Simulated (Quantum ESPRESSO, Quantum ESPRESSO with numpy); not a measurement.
# MgS (Niningerite): Seebeck coefficient, 900 K against p-type doping, fitted and tested on a withheld row

System: MgS (Niningerite), 1 Mg and 1 S in the cell, space group Fm-3m. Cell as run: a = 3.679, b = 3.679, c = 3.679 Å, angles 60.0, 60.0, 60.0°, 2 atoms. From the study “MgS (Niningerite): band edges, effective masses and transport”.

Method: DFT PBEsol, scalar-relativistic, plane waves, PseudoDojo norm-conserving pseudopotentials (Quantum ESPRESSO 7.5). Settings shared by all rows: cutoff 84 Ry. Semilocal functionals usually give gaps that are too small, and light masses that are too light along with them. Without spin–orbit coupling the valence top is threefold; the coupling would split off one band and change the heavy-hole masses.

Mean of the diagonal.

Computed values, one withheld:

```
p-type doping (cm⁻³)  Seebeck coefficient, 900 K (μV/K)
            1.000e17                              995.3
            1.000e18                              796.9
            3.000e18                              702.2
            1.000e19                              598.5
            3.000e19                              504.0
            1.000e20                              400.9
            3.000e20                                  ?
            1.000e21                              210.4
```

Fit the rows given and predict the Seebeck coefficient, 900 K at p-type doping = 3.000e20 cm⁻³.

**Law.** For a non-degenerate semiconductor the Seebeck coefficient moves by (k/e) ln 10 = 198 μV/K for each decade of carriers, a straight line in log10 n. Only rows with |S| over 200 μV/K (a picked bound, near the onset of degeneracy) and past any maximum of |S| are used. In symbols, S = c0 + c1 log10 n, with Seebeck coefficient, 900 K in μV/K.

**Fit.** Least squares on 7 rows: the means are 18.9934 for log10 n and 601.171 for the value; the sums about the means are Sxx = 10.5008 and Sxy = -2064.99. So c1 = Sxy/Sxx = -196.651 and c0 = 601.171 − c1 × 18.9934 = 4336.26.

```
p-type doping (cm⁻³)  log10 n  computed     fit  computed − fit
            1.000e17       17     995.3  993.19            2.11
            1.000e18       18     796.9  796.54            0.36
            3.000e18   18.477     702.2  702.74           -0.54
            1.000e19       19     598.5  599.89           -1.39
            3.000e19   19.477     504.0  506.09           -2.09
            1.000e20       20     400.9  403.24           -2.34
            1.000e21       21     210.4  206.59            3.81
```

The slope is -197 μV/K a decade, 99 % of the non-degenerate 198.

**Prediction.** At p-type doping = 3.000e20 cm⁻³, log10 n = 20.477, so the law predicts 309.44 μV/K. The computed value is 308.0 μV/K, 1.44 below the prediction (0.5 % of it). The row lies between fitted rows, so this is an interpolation. The miss is smaller than the rms residual of the fit, 2.11.

Wall times in the study that this comes from, which may hold more runs than are used here (Quantum ESPRESSO's pw.x, PBEsol, MgS, 2 atoms, cutoff 84 Ry), all on 4 MPI ranks of Arm Neoverse V1, shared host:

| run | k-mesh | dense mesh | wall time |
| --- | --- | --- | --- |
| SCF | 6×6×6 | – | 3.4 s |
| SCF | 8×8×8 | – | 7 s |
| states at fixed density | 22×22×22 | 22×22×22 | 51 s |
| bands at fixed density | – | – | 24 s |

Each time is that of one step. Some steps read the files of earlier runs, which need not all be listed here.

[Launcher and loader lines and one remark on files are left out of these logs.]

[Logs are printed without paths, hosts, clocks, repeated set-up lines and the standing remarks that a program may print on its own settings, such as how far it seeks lower states.]

[Hosts, paths, dates, database ids (printed as entryN), source tags and the programs' standing remarks are cut or masked in the printed files.]
